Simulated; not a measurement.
# Angle-resolved view of the (001) face of hcp Re (6-atom slab), part 3 of 3

Aim: the bands that angle-resolved photoemission would see on the (001) face of hcp Re (6-atom slab), and the vacuum level. Spin–orbit coupling is left out of the bands unless a step names it.

DFT, PBEsol, plane-wave PAW, scalar-relativistic; PAW set soft_1.

So far, work function, upper face (eV): step 3 (relaxing the atoms) 5.00; step 4 (bands by layer) 5.01.

## Step 5: Z+1 stand-in on atom 1

System of this step: Re23Os. The cell holds 24 atoms: 1 Os and 23 Re. Cell: a = 5.522 Å, b = 5.522 Å, c = 25.145 Å, α = 90.0°, β = 90.0°, γ = 120.0°. It derives from Re. Regions: L1, 4 atoms (1 Os and 3 Re); L2, 4 atoms (4 Re); L3, 4 atoms (4 Re); mid, 4 atoms (4 Re); rest, 8 atoms (8 Re). Vacuum lies along c.

An atom with a screened core hole acts much like the next element, so total energies with that element on different sites give core-level shifts. The cell is repeated 2×2×1 to part the stand-in from its images.

File input.yaml:

```yaml
crystal:
  lattice:
    - [5.5216, 0.0, 0.0]
    - [-2.7608, 4.7818458696, 0.0]
    - [0.0, 0.0, 25.1455]
  atoms:
    - { symbol: Os, position: [0.1666666667, 0.3333333333, 0.7178742666] }
    - { symbol: Re, position: [0.1666666667, 0.8333333333, 0.7178742666] }
    - { symbol: Re, position: [0.6666666667, 0.3333333333, 0.7178742666] }
    - { symbol: Re, position: [0.6666666667, 0.8333333333, 0.7178742666] }
    - { symbol: Re, position: [0.3333333333, 0.1666666667, 0.6350207953] }
    - { symbol: Re, position: [0.3333333333, 0.6666666667, 0.6350207953] }
    - { symbol: Re, position: [0.8333333333, 0.1666666667, 0.6350207953] }
    - { symbol: Re, position: [0.8333333333, 0.6666666667, 0.6350207953] }
    - { symbol: Re, position: [0.1666666667, 0.3333333333, 0.544324034] }
    - { symbol: Re, position: [0.1666666667, 0.8333333333, 0.544324034] }
    - { symbol: Re, position: [0.6666666667, 0.3333333333, 0.544324034] }
    - { symbol: Re, position: [0.6666666667, 0.8333333333, 0.544324034] }
    - { symbol: Re, position: [0.3333333333, 0.1666666667, 0.455675966] }
    - { symbol: Re, position: [0.3333333333, 0.6666666667, 0.455675966] }
    - { symbol: Re, position: [0.8333333333, 0.1666666667, 0.455675966] }
    - { symbol: Re, position: [0.8333333333, 0.6666666667, 0.455675966] }
    - { symbol: Re, position: [0.1666666667, 0.3333333333, 0.3649792047] }
    - { symbol: Re, position: [0.1666666667, 0.8333333333, 0.3649792047] }
    - { symbol: Re, position: [0.6666666667, 0.3333333333, 0.3649792047] }
    - { symbol: Re, position: [0.6666666667, 0.8333333333, 0.3649792047] }
    - { symbol: Re, position: [0.3333333333, 0.1666666667, 0.2821257334] }
    - { symbol: Re, position: [0.3333333333, 0.6666666667, 0.2821257334] }
    - { symbol: Re, position: [0.8333333333, 0.1666666667, 0.2821257334] }
    - { symbol: Re, position: [0.8333333333, 0.6666666667, 0.2821257334] }
kpoints:
  mp_grid: { grid: [12, 12, 1] }
scf:
  occupations: { method: fermi_dirac, width: 0.05 }
  n_extra_bands: 10
hamiltonian:
  xc: pbesol
  pseudopotentials: { kind: paw, paw: { folder: soft_1 }, xc_functional: pbe }
output:
  forces: true
  write_potential: true
  volumetric_format: []
efield:
  axis: 3
  dipole_correction: true
```

Run with:

```bash
$ dft run input.yaml --threads 4 --pin off --max-ram 14336MiB --backend cpu --events-out ev --progress --plain --runs-dir out
```

Numbers of over 12 decimals in the logs are rounded to 6 here.

Output:

```text
[...]
Crystal: 24 atoms, lattice volume = 663.928 Å³
Basis set: ecut = 420 eV, 12979 PW (Γ), exchange–correlation on 80×80×360 points (8 copies of the dense FFT grid, shifted against one another)
Bands: 191, of which v1, the nominal top of the filled ones, is band 181 counted from 1 (180 counted from 0)
Symmetry: 6 space group operations
[...]
k-points: 19 of 144 (time reversal used)
[...]
SCF iter   1: F=—  HF=-258235.495484 eV  |F-HF|=—  |Δ(HF+E_count)|=         —  Δρ=5.05e-2  dr2=9.91e1  ethr=3.10e-3  p=-0.000 e·Å  D=-1.57e-7 V/Å  ΔV_dip=0.00 eV  dr2_dipole=1.19e0  V_vac-E_F(+/−)=7.73/7.73 eV  ⟨swp⟩=9.6  Hψ=18766  notcnv=0
efield: sawtooth ramp at fractional position 0.9500 (placed from the atoms, in the widest stretch of the axis that holds none; the zero of the levels goes with the place), width 0.1000; the density the first Hamiltonian is built on has a dipole p = -0.000 e·Å; the dipole correction subtracts the counter field D = -1.57e-7 V/Å, which shifts the + side's vacuum level by +0.00 eV against the − side's; the planar-averaged density in the ramp window peaks in size at 1.2e-5 e/Å³
[...]
SCF iter   2: F=—  HF=-258235.072227 eV  |F-HF|=—  |Δ(HF+E_count)|=   4.23e-1  Δρ=4.69e-2  dr2=8.92e1  ethr=3.10e-3  p=-0.032 e·Å  D=-8.62e-3 V/Å  ΔV_dip=0.22 eV  dr2_dipole=1.68e-1  V_vac-E_F(+/−)=3.70/3.48 eV  ⟨swp⟩=4.0  Hψ=9877  notcnv=0  defer=2
[...]
SCF iter  11: F=-258225.368702 eV  HF=-258225.368702 eV  |F-HF|=1.46e-9  |Δ(HF+E_count)|=   1.86e-7  Δρ=1.17e-6  dr2=1.53e-8  ethr=2.77e-11  p=0.003 e·Å  D=8.49e-4 V/Å  ΔV_dip=-0.02 eV  dr2_dipole=4.86e-9  V_vac-E_F(+/−)=4.97/4.99 eV  ⟨swp⟩=14.9  Hψ=33636  notcnv=0
WARN: efield: at this solve's end the planar-averaged density reaches 1.52e-5 e/Å³ inside the ramp window [0.9102, 0.0898] (bound 1e-5 e/Å³), and -6.40e-6 e/Å³ on another of its planes; by the running means of the window's planes the mean density over a ramp is at most 1.32e-5 e/Å³, which is held to the bound (the quickstart, § The vacuum guard, A window that rings); the window's nearer edge stands 4.84 Å from this s [...]
SCF 1 converged in 11 iterations: F = -258225.368702 eV  dr2 = 1.53e-8
[...]
SCF converged after 11 iterations
Free energy (F): -258225.368702 eV
[...]
Internal energy: -258225.234357 eV  (E = F + TS)
E sigma→0 (E₀):  -258225.301530 eV
Entropy (-TS):   -0.134346 eV (-5.598 meV/atom)
Fermi energy:    10.429783 eV
Dipole field:    D = 0.000901 V/Å  (p = 0.003305 e·Å, saw-weighted, corrected)
Work function:   Φ+ = 4.9686 eV   Φ− = 4.9913 eV
Levels:          The Fermi level and band energies are counted from a zero that moves with the ramp; work functions are not
Vacuum region:   at the solve's end the planar-averaged density reaches 1.52e-5 e/Å³ inside the ramp window [0.9102, 0.0898] (bound 1e-5 e/Å³), and -6.40e-6 e/Å³ on another of its planes; by the running means of the window's planes the mean density over a ramp is at most 1.32e-5 e/Å³, which is held to the bound (the quickstart, § The vacuum guard, A window that rings)
[...]
--- Forces (eV/Å), atoms counted from 1 ---
  atom   1  Os    -0.00000000    -0.00000000    -0.25542615
  atom   2  Re     0.04593880     0.02652278    -0.18094697
  atom   3  Re    -0.00000000    -0.05304556    -0.18094697
  atom   4  Re    -0.04593880     0.02652278    -0.18094697
  atom   5  Re     0.05399692    -0.03117514     0.35897110
  atom   6  Re     0.00000000     0.06235028     0.35897110
  atom   7  Re    -0.05399692    -0.03117514     0.35897110
  atom   8  Re    -0.00000000     0.00000000     0.02589001
  atom   9  Re    -0.00000000     0.00000000    -0.97971614
  atom  10  Re    -0.02548598    -0.01471434    -0.88565260
  atom  11  Re    -0.00000000     0.02942867    -0.88565260
  atom  12  Re     0.02548598    -0.01471434    -0.88565260
  atom  13  Re     0.00550755    -0.00317978     0.85195444
  atom  14  Re     0.00000000     0.00635957     0.85195444
  atom  15  Re    -0.00550755    -0.00317978     0.85195444
  atom  16  Re     0.00000000    -0.00000000     0.87038450
  atom  17  Re     0.00000000    -0.00000000     0.00132868
  atom  18  Re     0.00327200     0.00188909    -0.01524855
  atom  19  Re     0.00000000    -0.00377818    -0.01524855
  atom  20  Re    -0.00327200     0.00188909    -0.01524855
  atom  21  Re     0.00213763    -0.00123416    -0.01304337
  atom  22  Re     0.00000000     0.00246832    -0.01304337
  atom  23  Re    -0.00213763    -0.00123416    -0.01304337
  atom  24  Re     0.00000000     0.00000000    -0.01058629
  max |Σ_I F_I| component: 2.33e-5 eV/Å
--- Band table (eV; the first three rows and the last of 19) ---
  k-point 0: bands = [... 177 lower, 10.9447, 10.9447, 11.2006, 11.5382, 11.5382, 11.6298, 11.6298, 11.6869, ... 6 higher]
  k-point 1: bands = [... 177 lower, 10.8486, 10.9046, 11.0244, 11.4133, 11.4151, 11.4827, 11.5209, 11.5491, ... 6 higher]
  k-point 2: bands = [... 177 lower, 10.5044, 10.8035, 10.8998, 10.9312, 10.9365, 10.9970, 11.3592, 11.3729, ... 6 higher]
  k-point 18: bands = [... 177 lower, 10.0619, 10.2925, 10.3389, 10.6109, 10.7180, 10.7453, 10.7775, 10.7976, ... 6 higher]
```

The job ended after 7 min (4 threads of Intel Xeon at 2.50GHz (Skylake/Cascade Lake), shared host; peak memory 3.7 GiB; 20 min of CPU time).

This step gave:

```
free energy             : -258225.3687 eV
energy at zero smearing : -258225.3015 eV
smearing term TS        : 0.1343 eV
Fermi energy            : 10.43 eV
symmetry operations     : 6
```

## Step 6: Z+1 stand-in on atom 5

System of this step: Re23Os. The cell holds 24 atoms: 23 Re and 1 Os. Cell: a = 5.522 Å, b = 5.522 Å, c = 25.145 Å, α = 90.0°, β = 90.0°, γ = 120.0°. It derives from Re. Regions: L1, 4 atoms (4 Re); L2, 4 atoms (1 Os and 3 Re); L3, 4 atoms (4 Re); mid, 4 atoms (4 Re); rest, 8 atoms (8 Re). Vacuum lies along c.

The same swap on atom 5.

input.yaml: that of step 5 with these lines changed.

```diff
@@ -6,3 +6,3 @@
   atoms:
-    - { symbol: Os, position: [0.1666666667, 0.3333333333, 0.7178742666] }
+    - { symbol: Re, position: [0.1666666667, 0.3333333333, 0.7178742666] }
     - { symbol: Re, position: [0.1666666667, 0.8333333333, 0.7178742666] }
@@ -10,3 +10,3 @@
     - { symbol: Re, position: [0.6666666667, 0.8333333333, 0.7178742666] }
-    - { symbol: Re, position: [0.3333333333, 0.1666666667, 0.6350207953] }
+    - { symbol: Os, position: [0.3333333333, 0.1666666667, 0.6350207953] }
     - { symbol: Re, position: [0.3333333333, 0.6666666667, 0.6350207953] }
```

Output:

```text
[...]
Crystal: 24 atoms, lattice volume = 663.928 Å³
Basis set: ecut = 420 eV, 12979 PW (Γ), exchange–correlation on 80×80×360 points (8 copies of the dense FFT grid, shifted against one another)
Bands: 191, of which v1, the nominal top of the filled ones, is band 181 counted from 1 (180 counted from 0)
Symmetry: 6 space group operations
[...]
k-point 1: bands = [... 177 lower, 10.8324, 10.8895, 11.0085, 11.4302, 11.4643, 11.4778, 11.5229, 11.5377, ... 6 higher]
  k-point 2: bands = [... 177 lower, 10.5068, 10.7971, 10.8995, 10.9616, 10.9854, 10.9914, 11.3769, 11.3956, ... 6 higher]
  k-point 18: bands = [... 177 lower, 10.0496, 10.1758, 10.3280, 10.6305, 10.6351, 10.7095, 10.7584, 10.7856, ... 6 higher]
[key lines of the parts left out:]
SCF converged after 11 iterations
Free energy (F): -258225.312251 eV
Fermi energy:    10.421518 eV
Dipole field:    D = -0.001287 V/Å  (p = -0.004720 e·Å, saw-weighted, corrected)
Work function:   Φ+ = 5.0271 eV   Φ− = 4.9948 eV
```

Run time: 7.4 min. Hardware: 4 threads; peak memory 3.7 GiB; 23 min of CPU time.

This step gave:

```yaml
free_energy: -258225.3123 eV
energy_at_zero_smearing: -258225.2469 eV
smearing_term_ts: 0.1307 eV
fermi_energy: 10.42 eV
```

## Step 7: Z+1 stand-in on atom 9

System of this step: Re23Os. The cell holds 24 atoms: 23 Re and 1 Os. Its edges and angles: a = 5.522 Å, b = 5.522 Å, c = 25.145 Å, α = 90.0°, β = 90.0°, γ = 120.0°. It derives from Re. Regions: L1, 4 atoms (4 Re); L2, 4 atoms (4 Re); L3, 4 atoms (1 Os and 3 Re); mid, 4 atoms (4 Re); rest, 8 atoms (8 Re). Vacuum lies along c.

The same swap on atom 9.

input.yaml: that of step 6 with these lines changed.

```diff
@@ -10,3 +10,3 @@
     - { symbol: Re, position: [0.6666666667, 0.8333333333, 0.7178742666] }
-    - { symbol: Os, position: [0.3333333333, 0.1666666667, 0.6350207953] }
+    - { symbol: Re, position: [0.3333333333, 0.1666666667, 0.6350207953] }
     - { symbol: Re, position: [0.3333333333, 0.6666666667, 0.6350207953] }
@@ -14,3 +14,3 @@
     - { symbol: Re, position: [0.8333333333, 0.6666666667, 0.6350207953] }
-    - { symbol: Re, position: [0.1666666667, 0.3333333333, 0.544324034] }
+    - { symbol: Os, position: [0.1666666667, 0.3333333333, 0.544324034] }
     - { symbol: Re, position: [0.1666666667, 0.8333333333, 0.544324034] }
```

Output:

```text
[...]
Crystal: 24 atoms, lattice volume = 663.928 Å³
Basis set: ecut = 420 eV, 12979 PW (Γ), exchange–correlation on 80×80×360 points (8 copies of the dense FFT grid, shifted against one another)
Bands: 191, of which v1, the nominal top of the filled ones, is band 181 counted from 1 (180 counted from 0)
Symmetry: 6 space group operations
[...]
k-point 1: bands = [... 177 lower, 10.8150, 10.8584, 11.0136, 11.4611, 11.4660, 11.4922, 11.5856, 11.6053, ... 6 higher]
  k-point 2: bands = [... 177 lower, 10.4942, 10.7653, 10.8911, 10.9996, 11.0048, 11.0111, 11.3631, 11.3789, ... 6 higher]
  k-point 18: bands = [... 177 lower, 10.0769, 10.1742, 10.3044, 10.6221, 10.7002, 10.7313, 10.7435, 10.7454, ... 6 higher]
[key lines of the parts left out:]
SCF converged after 11 iterations
Free energy (F): -258225.322355 eV
Fermi energy:    10.423763 eV
Dipole field:    D = 0.000035 V/Å  (p = 0.000127 e·Å, saw-weighted, corrected)
Work function:   Φ+ = 4.9953 eV   Φ− = 4.9962 eV
```

It took 6.9 min on 4 threads; peak memory 3.7 GiB.

Numbers from this step:

```
free energy             : -258225.3224 eV
energy at zero smearing : -258225.2589 eV
smearing term TS        : 0.1269 eV
```

## Step 8: Z+1 stand-in on atom 13

System of this step: Re23Os. The cell holds 24 atoms: 23 Re and 1 Os. Its edges and angles: a = 5.522 Å, b = 5.522 Å, c = 25.145 Å, α = 90.0°, β = 90.0°, γ = 120.0°. It derives from Re. Regions: L1, 4 atoms (4 Re); L2, 4 atoms (4 Re); L3, 4 atoms (4 Re); mid, 4 atoms (1 Os and 3 Re); rest, 8 atoms (8 Re). Vacuum lies along c.

The same swap on atom 13.

input.yaml: that of step 7 with these lines changed.

```diff
@@ -14,3 +14,3 @@
     - { symbol: Re, position: [0.8333333333, 0.6666666667, 0.6350207953] }
-    - { symbol: Os, position: [0.1666666667, 0.3333333333, 0.544324034] }
+    - { symbol: Re, position: [0.1666666667, 0.3333333333, 0.544324034] }
     - { symbol: Re, position: [0.1666666667, 0.8333333333, 0.544324034] }
@@ -18,3 +18,3 @@
     - { symbol: Re, position: [0.6666666667, 0.8333333333, 0.544324034] }
-    - { symbol: Re, position: [0.3333333333, 0.1666666667, 0.455675966] }
+    - { symbol: Os, position: [0.3333333333, 0.1666666667, 0.455675966] }
     - { symbol: Re, position: [0.3333333333, 0.6666666667, 0.455675966] }
```

Output:

```text
[...]
Crystal: 24 atoms, lattice volume = 663.928 Å³
Basis set: ecut = 420 eV, 12979 PW (Γ), exchange–correlation on 80×80×360 points (8 copies of the dense FFT grid, shifted against one another)
Bands: 191, of which v1, the nominal top of the filled ones, is band 181 counted from 1 (180 counted from 0)
Symmetry: 6 space group operations
[...]
k-point 1: bands = [... 177 lower, 10.8150, 10.8584, 11.0136, 11.4611, 11.4660, 11.4922, 11.5856, 11.6053, ... 6 higher]
  k-point 2: bands = [... 177 lower, 10.4942, 10.7653, 10.8911, 10.9996, 11.0048, 11.0111, 11.3631, 11.3789, ... 6 higher]
  k-point 18: bands = [... 177 lower, 10.0769, 10.1742, 10.3044, 10.6221, 10.7002, 10.7313, 10.7435, 10.7454, ... 6 higher]
[key lines of the parts left out:]
SCF converged after 11 iterations
Free energy (F): -258225.322355 eV
Fermi energy:    10.423762 eV
Dipole field:    D = -0.000034 V/Å  (p = -0.000124 e·Å, saw-weighted, corrected)
Work function:   Φ+ = 4.9962 eV   Φ− = 4.9953 eV
```

It took 6.6 min on 4 threads; peak memory 3.7 GiB.

## Step 9: Shifts from the Z+1 runs

An atom with a screened core hole acts like the next element, so the difference of two such total energies is the shift between the two sites; positive is more bound. Shifts count from the last listed atom of each element.

| atom | region | replaced by | shell meant | free energy (eV) | shift (eV) |
| --- | --- | --- | --- | --- | --- |
| Re1 | layer 1 | Os | 4f | -258225.369 | -0.05 |
| Re5 | layer 2 | Os | 4f | -258225.312 | +0.01 |
| Re9 | layer 3 | Os | 4f | -258225.322 | +0.00 |
| Re13 | middle | Os | 4f | -258225.322 | +0.00 |

The stand-in's nearest image is 5.5 Å away. The method gives no absolute levels and the same shift for every shell of an atom. Sites with equal energies can be equivalent by symmetry.

## Step 10: Outcome

* work function: 5.01 eV
* states held at the top: -1.50 eV at Γ (49 % on each face); -1.54 eV at K (50 % on each face); -1.55 eV at K (48 % on each face); -1.58 eV at K (48 % on each face)
* Re 5d centre of the filled part above −10 eV, from the plotted curve, layer 1: -2.51 eV
* Re 5d centre of the filled part above −10 eV, from the plotted curve, layer 3: -2.88 eV
* Re 5d centre of the filled part above −10 eV, from the plotted curve, middle: -2.88 eV
* Re core shifts among the listed atoms, from the last listed one: -0.05 to +0.01 eV

In words: The Fermi level of the (001) face of hcp Re (6-atom slab) lies 5.01 eV below the vacuum. 5 levels of weight over 0.3 between −3.0 and 1.1 eV at the labelled points keep to the outer layers (over 36 % in the top region, under 6 % in the middle), as surface states do (in so thin a slab a quantum-well level with a node in the middle can look the same); of these the nearest to the zero is at -1.50 eV (Γ). Core shifts by the Z+1 route: Re -0.05 to +0.01 eV. At 21.2 eV the valence spectrum has its highest listed peaks within 10.8 eV at 1.2 eV (Re 5d), 3.6 eV (Re 5d) and 5.0 eV (Re 5d). At 1486.7 eV the valence spectrum has its highest listed peaks within 11 eV at 1.2 eV (Re 5d), 3.6 eV (Re 5d) and 5.0 eV (Re 5d). The shell named is the one with most of the intensity, cross sections included, not always the one with most states there. Small or evenly spaced maxima in the DOS and spectra can be ripples of the k-mesh or the slab's few quantum-well levels. Spin–orbit coupling is left out, which matters for the heavy atoms here. The slab's own atoms span 11.0 Å, so bulk bands appear as a few quantum-well levels, and states of the two faces can mix. The program warns of density or levels in the vacuum in some of these runs, so vacuum levels and energy differences can be a little off.

[Logs are printed without paths, hosts, clocks, repeated set-up lines and the standing remarks that a program may print on its own settings, such as how far it seeks lower states.]

[Hosts, paths, dates, database ids (printed as entryN), source tags and the programs' standing remarks are cut or masked in the printed files.]

[Maps of the electrostatic potential energy from the program leave out the sawtooth potential of an applied field or a dipole correction, so their vacuum need not be flat; work functions include it.]
